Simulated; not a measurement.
# Rb_K in KS (P-62m), charge +1

How does the lattice of KS (P-62m) respond to Rb_K at charge +1, and which states lie at the filling edge? The model is a cell of 24 host atoms with 1 K taken out and 1 Rb put in.

Calculated with an electronic-structure code; plane-wave PAW DFT, PBEsol; relaxation and single points of a defect supercell at fixed charge in a uniform background.

## Step 1: Set-up

The cell holds 24 atoms: 11 K, 1 Rb and 12 S. Its edges and angles: a = 10.210 Å, b = 10.210 Å, c = 8.463 Å, α = 65.5°, β = 65.5°, γ = 91.8°. It derives from KS (space group P-62m). Nearest the centre at fractional (0.345, 0.655, 0.655): Rb11 at 0.00 Å, S15 at 3.12 Å, S19 at 3.12 Å, S17 at 3.12 Å, S13 at 3.12 Å, S24 at 3.18 Å, S21 at 3.18 Å, K5 at 4.02 Å. The cell carries charge +1.

Known beforehand: the electronic dielectric constant, (2.94, 2.94, 3.85), and the static one, (5.17, 5.17, 7.31), computed on the host (DFPT, PBEsol).

The cell's shortest repeat is 8.5 Å.

The total moment is held at 1 μB.

## Step 2: Relaxing the atoms, PBEsol

Each atom starts 0.05 Å or so off its site in a random direction: a symmetric start keeps its symmetry, and would miss off-centre moves and Jahn–Teller distortions. Forces are taken at the zone centre alone. The cell holds 1 electron fewer than the neutral one, with a uniform background that keeps it neutral on the whole. The electron count is odd, so at least one spin is unpaired; this run locks the moment at 1 μB.

Input file qp1_M1.relax/input.yaml:

```yaml
crystal:
  lattice:
    - [-4.23166888, 7.32946544, 5.71091014]
    - [8.46333771, 3.0e-08, 5.71091014]
    - [4.23166883, 7.32946547, 0.0]
  atoms:
    - { symbol: K, position: [0.07219077, 0.42780923, 0.57219077] }
    - { symbol: K, position: [0.57219077, 0.92780923, 0.07219077] }
    - { symbol: K, position: [0.25, 0.25, 0.10561846] }
    - { symbol: K, position: [0.75, 0.75, 0.60561846] }
    - { symbol: K, position: [0.42780923, 0.07219077, 0.57219077] }
    - { symbol: K, position: [0.92780923, 0.57219077, 0.07219077] }
    - { symbol: K, position: [0.15481767, 0.84518233, 0.15481767] }
    - { symbol: K, position: [0.65481767, 0.34518233, 0.65481767] }
    - { symbol: K, position: [0.0, 0.0, 0.69036467] }
    - { symbol: K, position: [0.5, 0.5, 0.19036467] }
    - { symbol: K, position: [0.34518233, 0.65481767, 0.65481767] }
    - { symbol: K, position: [0.84518233, 0.15481767, 0.15481767] }
    - { symbol: S, position: [0.42687312, 0.76020646, 0.90646021] }
    - { symbol: S, position: [0.92687312, 0.26020646, 0.40646021] }
    - { symbol: S, position: [0.23979354, 0.57312688, 0.09353979] }
    - { symbol: S, position: [0.73979354, 0.07312688, 0.59353979] }
    - { symbol: S, position: [0.07312688, 0.73979354, 0.59353979] }
    - { symbol: S, position: [0.57312688, 0.23979354, 0.09353979] }
    - { symbol: S, position: [0.26020646, 0.92687312, 0.40646021] }
    - { symbol: S, position: [0.76020646, 0.42687312, 0.90646021] }
    - { symbol: S, position: [0.3429321, 0.3429321, 0.6570679] }
    - { symbol: S, position: [0.8429321, 0.8429321, 0.1570679] }
    - { symbol: S, position: [0.1570679, 0.1570679, 0.8429321] }
    - { symbol: S, position: [0.6570679, 0.6570679, 0.3429321] }
  supercell: [1, 1, 1]
  defects: [{ substitution: { at: 10, symbol: Rb } }]
total_charge: 1
basis:
  ecutwfc: 420
  xc_grid: 2
hamiltonian:
  xc: pbesol
  pseudopotentials: { kind: paw, paw: { folder: soft_1 }, xc_functional: pbe }
kpoints:
  mp_grid: { grid: [1, 1, 1] }
magnetization:
  spin_polarized: true
  initial_magnetization: 1
  spin_locking: { lock_magnetization: hard }
scf:
  occupations: { method: fixed }
  max_iter: 80
output:
  forces: true
  charged_corrections: { epsilon: [2.94, 2.94, 3.85], static_epsilon: [5.17, 5.17, 7.31] }
relax:
  f_tol: 0.02
  max_steps: 80
  random_displacement: { amplitude: 0.05, seed: 4153 }
checkpoint:
  write: "../qp1_M1.relax.run"
  compress: false
  write_wavefunctions: true
  write_every: 100000
```

Command:

```bash
$ dft run input.yaml --threads 4 --pin off --max-ram 15073MiB --backend cpu --events-out ev --progress --plain --runs-dir out
```

Numbers of over 12 decimals in the logs are rounded to 6 here.

Log:

```text
[... repeated set-up lines and file paths are left out, and long positions are rounded to six places ...]
Engine: dft, aarch64-unknown-linux-gnu
Pseudopotentials: kind: paw
Pseudopotential: K, paw, valence charge 9, recommended cutoff 420 eV (normal), soft_1/K.paw
Pseudopotential: Rb, paw, valence charge 9, recommended cutoff 420 eV (normal), soft_1/Rb.paw
Pseudopotential: S, paw, valence charge 6, recommended cutoff 420 eV (normal), soft_1/S.paw
Functional definition: PBEsol
  exchange = pbesol_x
  correlation = pbesol_c
Crystal: 24 atoms, lattice volume = 708.515 Å³
Basis set: ecut = 420 eV, 13781 PW (Γ), exchange–correlation on 144×144×120 points (8 copies of the dense FFT grid, shifted against one another)
Bands: 114, of which v1, the nominal top of the filled ones, is band 90 counted from 1 (89 counted from 0)
Symmetry: 1 space group operations
k-points: 1
Non-local potential: K, projectors of the file, l = 0: 3, l = 1: 2, l = 2: 2
Non-local potential: Rb, projectors of the file, l = 0: 3, l = 1: 2, l = 2: 2
Non-local potential: S, projectors of the file, l = 0: 2, l = 1: 2, l = 2: 1
PAW form: soft (Blöchl's): semilocal exchange-correlation on the pseudo side does not see the compensation charge
PAW frozen core: K, regenerated for the run's functional, and the local potential with it (the file was generated under x = pbe(κ = 0.804, μ = 0.219515), c = pbe(β = 0.066725))
PAW frozen core: Rb, regenerated for the run's functional, and the local potential with it (the file was generated under x = pbe(κ = 0.804, μ = 0.219515), c = pbe(β = 0.066725))
PAW frozen core: S, regenerated for the run's functional, and the local potential with it (the file was generated under x = pbe(κ = 0.804, μ = 0.219515), c = pbe(β = 0.066725))
PAW one-centre angular grid: K, 110 points (default); XC on 64 Gauss nodes
PAW one-centre angular grid: Rb, 110 points (default); XC on 64 Gauss nodes
PAW one-centre angular grid: S, 110 points (default); XC on 64 Gauss nodes
Initial density: superposition of atomic densities (chi_scale 0.1, normalization cell, long waves kept (reshape's long-wave potential 0.01 eV rms))
Starting moments: Σ|m| = 1 μB on 24 of 24 sites
Initial wavefunctions: pseudopotential atomic-orbital guess
Functional: x = pbesol(κ = 0.804, μ = 0.123457), c = pbesol(β = 0.046)
SCF iter   1: F=—  HF=-30544.330720 eV  |F-HF|=—  |Δ(HF+E_count)|=         —  Δρ=2.10e-2 (↑1.97e-2 ↓2.10e-2)  dr2=1.72e1  dr2_m=2.84e-2  M=1.000 μB ∫|m|=1.020 μB  β_m=0.30  ethr=3.10e-3  ⟨swp⟩=6.0  Hψ=758  notcnv=0  defer=42
preconditioner: auto → Resta (q_TF=auto, 2.169 Å⁻¹)  ε∞=2.8  [insulator: Δε(μ)=0.020 eV  Ē_g=13.076 eV  n_scr=120 (ndim 8)  ℏωp=17.4 eV  f_vac=0.000  ε∞_Penn≈2.8]
spin=Collinear: Resta preconditioning applied to the charge; magnetization (m = ρ↑ − ρ↓) channel mixes plain (no charge-response kernel on spin).
SCF iter   2: F=—  HF=-30540.175195 eV  |F-HF|=—  |Δ(HF+E_count)|=    4.16e0  Δρ=1.30e-2 (↑1.24e-2 ↓1.30e-2)  dr2=6.46e0  dr2_m=1.42e-2  M=1.000 μB ∫|m|=1.031 μB  β_m=0.53  ethr=3.10e-3  ⟨swp⟩=4.0  Hψ=439  notcnv=0  defer=41
SCF iter   3: F=—  HF=-30537.851387 eV  |F-HF|=—  |Δ(HF+E_count)|=    2.32e0  Δρ=3.71e-3 (↑3.26e-3 ↓3.71e-3)  dr2=4.52e-1  dr2_m=7.42e-3  M=1.000 μB ∫|m|=1.067 μB  β_m=0.69  ethr=3.10e-3  ⟨swp⟩=3.0  Hψ=379  notcnv=0  defer=42
SCF iter   4: F=—  HF=-30537.971170 eV  |F-HF|=—  |Δ(HF+E_count)|=   1.20e-1  Δρ=5.28e-3 (↑1.13e-3 ↓5.28e-3)  dr2=6.50e-1  dr2_m=3.76e-2  M=1.000 μB ∫|m|=1.087 μB  β_m=0.69  ethr=2.53e-4  ⟨swp⟩=3.0  Hψ=310  notcnv=0  defer=45
SCF iter   5: F=—  HF=-30537.923272 eV  |F-HF|=—  |Δ(HF+E_count)|=   4.79e-2  Δρ=1.62e-3 (↑5.44e-4 ↓1.62e-3)  dr2=6.09e-2  dr2_m=3.40e-3  M=1.000 μB ∫|m|=1.087 μB  β_m=0.64  ethr=2.53e-4  ⟨swp⟩=3.0  Hψ=240  notcnv=0  defer=44
SCF iter   6: F=—  HF=-30537.929705 eV  |F-HF|=—  |Δ(HF+E_count)|=   6.43e-3  Δρ=9.00e-4 (↑3.56e-4 ↓9.00e-4)  dr2=1.67e-2  dr2_m=9.88e-4  M=1.000 μB ∫|m|=1.090 μB  β_m=0.64  ethr=3.40e-5  ⟨swp⟩=3.0  Hψ=276  notcnv=0  defer=45
SCF iter   7: F=—  HF=-30537.935651 eV  |F-HF|=—  |Δ(HF+E_count)|=   5.95e-3  Δρ=3.69e-4 (↑1.79e-4 ↓3.69e-4)  dr2=2.68e-3  dr2_m=1.73e-4  M=1.000 μB ∫|m|=1.092 μB  β_m=0.73  ethr=9.35e-6  ⟨swp⟩=2.5  Hψ=252  notcnv=0  defer=45
SCF iter   8: F=—  HF=-30537.940176 eV  |F-HF|=—  |Δ(HF+E_count)|=   4.52e-3  Δρ=2.31e-4 (↑7.92e-5 ↓2.31e-4)  dr2=1.00e-3  dr2_m=7.37e-5  M=1.000 μB ∫|m|=1.096 μB  β_m=0.64  ethr=1.50e-6  ⟨swp⟩=2.0  Hψ=300  notcnv=0  defer=45
SCF iter   9: F=—  HF=-30537.940807 eV  |F-HF|=—  |Δ(HF+E_count)|=   6.30e-4  Δρ=8.56e-5 (↑3.93e-5 ↓8.56e-5)  dr2=1.01e-4  dr2_m=9.99e-6  M=1.000 μB ∫|m|=1.096 μB  β_m=0.77  ethr=5.61e-7  ⟨swp⟩=2.0  Hψ=254  notcnv=0  defer=45
SCF iter  10: F=—  HF=-30537.940951 eV  |F-HF|=—  |Δ(HF+E_count)|=   1.44e-4  Δρ=5.49e-5 (↑1.81e-5 ↓5.49e-5)  dr2=7.73e-5  dr2_m=4.35e-6  M=1.000 μB ∫|m|=1.096 μB  β_m=0.74  ethr=5.66e-8  ⟨swp⟩=2.0  Hψ=295  notcnv=0  defer=45
SCF iter  11: F=—  HF=-30537.940977 eV  |F-HF|=—  |Δ(HF+E_count)|=   2.61e-5  Δρ=2.65e-5 (↑6.83e-6 ↓2.65e-5)  dr2=1.42e-5  dr2_m=1.11e-6  M=1.000 μB ∫|m|=1.096 μB  β_m=0.70  ethr=4.32e-8  ⟨swp⟩=2.0  Hψ=247  notcnv=0  defer=45
SCF iter  12: F=—  HF=-30537.940979 eV  |F-HF|=—  |Δ(HF+E_count)|=   1.51e-6  Δρ=2.12e-5 (↑3.35e-6 ↓2.12e-5)  dr2=2.76e-6  dr2_m=8.54e-7  M=1.000 μB ∫|m|=1.096 μB  β_m=0.65  ethr=5.59e-9  ⟨swp⟩=3.5  Hψ=577  notcnv=0
SCF iter  13: F=—  HF=-30537.940979 eV  |F-HF|=—  |Δ(HF+E_count)|=   9.03e-7  Δρ=1.41e-5 (↑2.31e-6 ↓1.41e-5)  dr2=1.39e-6  dr2_m=3.88e-7  M=1.000 μB ∫|m|=1.096 μB  β_m=0.83  ethr=1.54e-9  ⟨swp⟩=3.0  Hψ=498  notcnv=0
SCF iter  14: F=—  HF=-30537.940980 eV  |F-HF|=—  |Δ(HF+E_count)|=   1.41e-7  Δρ=8.52e-6 (↑1.24e-6 ↓8.52e-6)  dr2=5.21e-7  dr2_m=1.36e-7  M=1.000 μB ∫|m|=1.096 μB  β_m=0.86  ethr=7.74e-10  ⟨swp⟩=3.0  Hψ=521  notcnv=0
SCF iter  15: F=-30537.940980 eV  HF=-30537.940980 eV  |F-HF|=7.57e-8  |Δ(HF+E_count)|=   2.70e-8  Δρ=1.98e-6 (↑5.99e-7 ↓1.98e-6)  dr2=1.04e-7  dr2_m=5.67e-9  M=1.000 μB ∫|m|=1.096 μB  ethr=2.91e-10  ⟨swp⟩=3.0  Hψ=484  notcnv=0
SCF 1 converged in 15 iterations: F = -30537.940980 eV  dr2 = 1.04e-7
  greatest PAW one-centre occupation: 0.987 electrons in one spin orbital (limit 2), on the K atom at site 11 (counted from 0), in its partial waves of l = 0
relax step   1: F+E_penalty+E_count = -30537.94097959 eV  Δ(F+E_penalty+E_count) = +0.000e0 eV  max|allowed force component| = 9.123e-1 eV/Å  Δτ_max = 0.0000 Å  (15 SCF iters, dr2 threshold 1.00e-5 eV, accepted)
[... the SCF cycles and remarks between the steps are left out from here to the last step ...]
[...]
SCF iter   6: F=—  HF=-30538.177575 eV  |F-HF|=—  |Δ(HF+E_count)|=   1.40e-6  Δρ=1.29e-5 (↑4.79e-6 ↓1.29e-5)  dr2=2.36e-6  dr2_m=2.18e-7  M=1.000 μB ∫|m|=1.094 μB  β_m=0.71  ethr=9.43e-9  ⟨swp⟩=2.0  Hψ=291  notcnv=0  defer=40
SCF iter   7: F=—  HF=-30538.177575 eV  |F-HF|=—  |Δ(HF+E_count)|=   3.51e-8  Δρ=3.99e-6 (↑2.20e-6 ↓3.99e-6)  dr2=4.93e-7  dr2_m=1.64e-8  M=1.000 μB ∫|m|=1.094 μB  β_m=0.69  ethr=1.32e-9  ⟨swp⟩=2.0  Hψ=294  notcnv=0  defer=40
SCF iter   8: F=—  HF=-30538.177575 eV  |F-HF|=—  |Δ(HF+E_count)|=   9.63e-8  Δρ=2.88e-6 (↑1.01e-6 ↓2.88e-6)  dr2=1.16e-7  dr2_m=9.43e-9  M=1.000 μB ∫|m|=1.094 μB  β_m=0.75  ethr=2.76e-10  ⟨swp⟩=2.0  Hψ=248  notcnv=0  defer=40
iter 9 did not close the SCF: its close was put off for a magnetic moment that had not settled (scf_convergence_deferred on its scf_iter line)
SCF iter   9: F=-30538.177575 eV  HF=-30538.177575 eV  |F-HF|=2.56e-8  |Δ(HF+E_count)|=   1.83e-8  Δρ=1.69e-6 (↑4.19e-7 ↓1.69e-6)  dr2=5.42e-8  dr2_m=3.77e-9  M=1.000 μB ∫|m|=1.094 μB  β_m=0.69  ethr=5.59e-11  ⟨swp⟩=4.0  Hψ=628  notcnv=0
iter 10 did not close the SCF: its close was put off for a magnetic moment that had not settled (scf_convergence_deferred on its scf_iter line)
SCF iter  10: F=-30538.177575 eV  HF=-30538.177575 eV  |F-HF|=2.00e-9  |Δ(HF+E_count)|=   6.82e-9  Δρ=6.85e-7 (↑1.86e-7 ↓6.85e-7)  dr2=7.32e-9  dr2_m=7.58e-10  M=1.000 μB ∫|m|=1.094 μB  β_m=0.62  ethr=3.03e-11  ⟨swp⟩=2.0  Hψ=536  notcnv=0
SCF iter  11: F=-30538.177575 eV  HF=-30538.177575 eV  |F-HF|=5.71e-10  |Δ(HF+E_count)|=   1.91e-9  Δρ=2.58e-7 (↑9.98e-8 ↓2.58e-7)  dr2=4.44e-10  dr2_m=1.35e-10  M=1.000 μB ∫|m|=1.094 μB  ethr=4.09e-12  ⟨swp⟩=1.5  Hψ=487  notcnv=0
SCF 7 converged in 11 iterations: F = -30538.177575 eV  dr2 = 4.44e-10
relax step   7: F+E_penalty+E_count = -30538.17757543 eV  Δ(F+E_penalty+E_count) = -4.506e-4 eV  max|allowed force component| = 7.452e-3 eV/Å  Δτ_max = 0.0144 Å  (11 SCF iters, accepted)
NSCF: frozen V_eff on 1 k-points
the band table was solved once a step of the walk had ended and its energy, with any forces and stress, was formed, with the checks that follow a solve (1385 applications of the Hamiltonian). They found nothing against the state; [...]
SCF converged after 11 iterations
Stability checked in part: among states of this total moment the steps that led to this state did not find it unstable. No probe was made; neither looks for a lower state of another moment (fixed_total_moment; see scf.lower_state_search)
Magnetization: 1.0000 μB (90.0000 up, 89.0000 down)
Absolute magnetization: 1.0924 μB (∫|ρ↑−ρ↓|, with the PAW one-centre terms)
Spin contamination: 0.0007 ħ² per cell (⟨S²⟩ above its minimum at these occupations)
Per-site moments (μB) at R_I (Å): [(0.000741339, 1.318149), (0.000741812, 1.317917), (0.000604036, 1.318466), [... 21 left out ...]
Free energy (F): -30538.177575 eV
Harris-Foulkes:  -30538.177575 eV  (|F-HF|=5.71e-10)
Internal energy: -30538.177575 eV  (E = F + TS)
E sigma→0 (E₀):  -30538.177575 eV
Fermi energy:    3.862674 (↑ 3.828880, ↓ 3.862674) eV
--- Per-component energies (eV) ---
  E_band       = -1332.155050
  E_kinetic    = 4252.653999
  E_local      = -8810.552077  (includes V_loc(G=0)·N_el)
  E_nonlocal   = 752.424712
  E_hartree    = 2940.812842
  E_xc         = -2647.834041
  E_vxc        = -2922.513996  (∫ρ·V_xc dr)
  E_paw        = -18062.312450  (= ΣΔE_a)
  E_vpaw       = -485.793339  (= ΣTr[D̂ρ^β])
  E_aug_tail   = -0.000068  (compensation charges beyond the density's cutoff)
  E_ewald      = -8965.424295
  E_core_change = 2.053802  (= ΣΔE_core)
  E_smearing   = -0.000000  (= −TS)
  E_closure    = -0.000000  (closes the sum)
  E_deformation_potential = 10.784878  (in the stress; not in F)
  Σ components = -30538.177575   (vs F -30538.177575, Δ=0.00e0)
--- Forces (eV/Å), atoms counted from 1 ---
  atom   1  K     -0.00187760     0.00511185    -0.00148411
  atom   2  K     -0.00070107     0.00436743     0.00148620
  atom   3  K     -0.00032014     0.00245294     0.00021761
  atom   4  K      0.00189065     0.00119756    -0.00005011
  atom   5  K     -0.00292112     0.00135447     0.00106351
  atom   6  K     -0.00286268     0.00248955    -0.00076192
  atom   7  K      0.00286049    -0.00088550     0.00096405
  atom   8  K      0.00036357    -0.00509318    -0.00065810
  atom   9  K      0.00736667    -0.00729148     0.00027868
  atom  10  K     -0.00096988    -0.00473102    -0.00118369
  atom  11  Rb     0.00559021    -0.00440517     0.00032974
  atom  12  K      0.00057086    -0.00745211    -0.00064267
  atom  13  S     -0.00219095     0.00116388     0.00283064
  atom  14  S      0.00119065     0.00087193     0.00256475
  atom  15  S     -0.00010252     0.00052396    -0.00399684
  atom  16  S     -0.00092868     0.00174620    -0.00132684
  atom  17  S     -0.00158956     0.00151980     0.00013598
  atom  18  S      0.00124626    -0.00005296     0.00074640
  atom  19  S     -0.00189748     0.00046883    -0.00092243
  atom  20  S      0.00068104     0.00005618     0.00014569
  atom  21  S     -0.00121003     0.00131660    -0.00143527
  atom  22  S     -0.00090837     0.00198702     0.00119656
  atom  23  S     -0.00094112     0.00099404     0.00076046
  atom  24  S     -0.00234333     0.00229359    -0.00025809
  max |Σ_I F_I| component: 4.43e-6 eV/Å
--- Charged-cell corrections in eV (Makov–Payne, q = +1.000 e, ε = [5.170, 5.170, 7.310]) ---
  F (periodic)     = -30538.177575  (uncorrected; the corrections below are reported, never added to it)
  E_corr1          = +0.400835  (monopole, q²α_M/2ε̄L, of the cell on which ε is isotropic)
  F Makov-Payne    = -30537.776741  (F + E_corr1; no measured alignment; for a localised charge, not one spread in a band: unchecked)
  no potential alignment in this run, which stands beside a crystal: run the host's input off dft write-host-input, and read the two finished runs by dft place-levels (neither reads a slab, a wire or a sheet, whose cell leaves a vacuum)
--- Band table (eV) ---
  k-point 0 ↑: bands = ["-25.6367", "-25.6344", "-25.6273", "-25.6256", [... 106 left out ...] "9.1577", "9.1714", "9.3448", "9.4494"]
  k-point 0 ↓: bands = ["-25.6368", "-25.6345", "-25.6273", "-25.6257", [... 106 left out ...] "9.1754", "9.1877", "9.3595", "9.4630"]
--- Relaxed structure (7 steps of the walk, 6 accepted, 0 SCFs on fresh bases) ---
  F+E_penalty+E_count = -30538.17757543 eV   max|allowed force component| = 7.452e-3 eV/Å
  atoms:
    - { symbol: K, position: [0.071377, 0.427692, 0.575935] }
    - { symbol: K, position: [0.572457, 0.928738, 0.074896] }
    - { symbol: K, position: [0.249339, 0.249891, 0.112239] }
    - { symbol: K, position: [0.750324, 0.750680, 0.611314] }
    - { symbol: K, position: [0.427508, 0.067278, 0.577288] }
    - { symbol: K, position: [0.932823, 0.572578, 0.071895] }
    - { symbol: K, position: [0.153626, 0.846434, 0.150666] }
    - { symbol: K, position: [0.653691, 0.346466, 0.649742] }
    - { symbol: K, position: [-0.003129, 0.003210, 0.688302] }
    - { symbol: K, position: [0.502743, 0.497521, 0.193932] }
    - { symbol: Rb, position: [0.347111, 0.653021, 0.651632] }
    - { symbol: K, position: [0.845898, 0.154203, 0.150071] }
    - { symbol: S, position: [0.427199, 0.757048, 0.918703] }
    - { symbol: S, position: [0.923868, 0.260125, 0.404671] }
    - { symbol: S, position: [0.243220, 0.572974, 0.102721] }
    - { symbol: S, position: [0.739855, 0.076189, 0.588661] }
    - { symbol: S, position: [0.070202, 0.746189, 0.589161] }
    - { symbol: S, position: [0.575343, 0.240860, 0.090385] }
    - { symbol: S, position: [0.253978, 0.929983, 0.405421] }
    - { symbol: S, position: [0.759220, 0.424720, 0.906510] }
    - { symbol: S, position: [0.340644, 0.334267, 0.662116] }
    - { symbol: S, position: [0.846051, 0.844481, 0.153846] }
    - { symbol: S, position: [0.155629, 0.154075, 0.844341] }
    - { symbol: S, position: [0.665831, 0.659512, 0.336884] }
```

Wall time 33 s (4 threads of Arm Neoverse V1, shared host); peak memory 0.88 GiB.

Step by step:

```csv
step,energy less that of the first step (eV),largest force component (eV/Å)
1,0.0000,0.9123
2,-0.2026,0.3921
3,-0.1819,0.1873
4,-0.2340,0.0441
5,-0.2358,0.0212
6,-0.2361,0.0252
7,-0.2366,0.0075
```

Relaxation step 3 was tried and not accepted.

The atoms that moved most (Å, from the sites as typed, ahead of the random displacement, the mean shift of all atoms taken out):

```csv
atom,dx,dy,dz,length
S15,0.023,0.087,0.018,0.092
S13,0.023,0.087,-0.017,0.092
S21,-0.043,0.015,-0.063,0.078
S17,0.047,-0.058,0.019,0.078
S24,-0.042,0.015,0.063,0.078
S19,0.048,-0.058,-0.019,0.078
K9,0.031,-0.043,0.000,0.053
K8,-0.006,-0.050,0.000,0.051
```

The relaxed structure:

```xyz
24
Lattice="-4.2317 7.3295 5.7109 8.4633 0.0000 5.7109 4.2317 7.3295 0.0000" Properties=species:S:1:pos:R:3 pbc="T T T"
K     5.7548    4.7445    2.8501
K     5.7547    4.7447    8.5732
K     1.5347    2.6502    2.8511
K     5.7650    9.9801    8.5721
K     1.2032    7.3646    2.8257
K     1.2028    7.3640    8.5972
K     7.1511    2.2303    5.7113
K     2.9155    9.5535    5.7118
K     2.9531    5.0220    0.0005
K     2.9039    5.1063    5.7124
Rb    6.8154    7.3203    5.7117
K    -1.6394    7.2999    5.7115
S     8.4870    9.8647    6.7631
S     0.0045    9.7375    6.7617
S     4.2547    2.5356    4.6612
S     0.0050    9.7373    4.6604
S     8.5113    4.8328    4.6623
S    -0.0137    4.8794    4.6613
S     8.5116    4.8330    6.7615
S     4.2178   12.2089    6.7614
S     4.1894    7.3497    3.8544
S     4.2179    7.3287    9.6545
S     4.2184    7.3292    1.7687
S     4.1897    7.3494    7.5689
```

The largest force component ends at 0.0075 eV/Å, within the tolerance of 0.02 eV/Å. The energy fell by 0.24 eV, counted from the randomly displaced start.

Neighbours of Rb11 at the end:

```csv
atom,distance (Å)
S17,3.188
S19,3.188
S24,3.216
S21,3.217
S15,3.221
S13,3.221
K2,3.993
K1,3.993
K6,4.014
K5,4.014
K3,4.044
K4,4.045
```

(Continued in part 2 of 2.)

[Logs are printed without paths, hosts, clocks, repeated set-up lines and the standing remarks that a program may print on its own settings, such as how far it seeks lower states.]

[Hosts, paths, dates, database ids (printed as entryN), source tags and the programs' standing remarks are cut or masked in the printed files.]

[A defect's name tells the site on which it was built; relaxed atoms can leave that site.]

[For some hosts the program warned that the k-mesh of the response run may be too coarse for force constants and the static dielectric constant; such warnings are not shown here.]
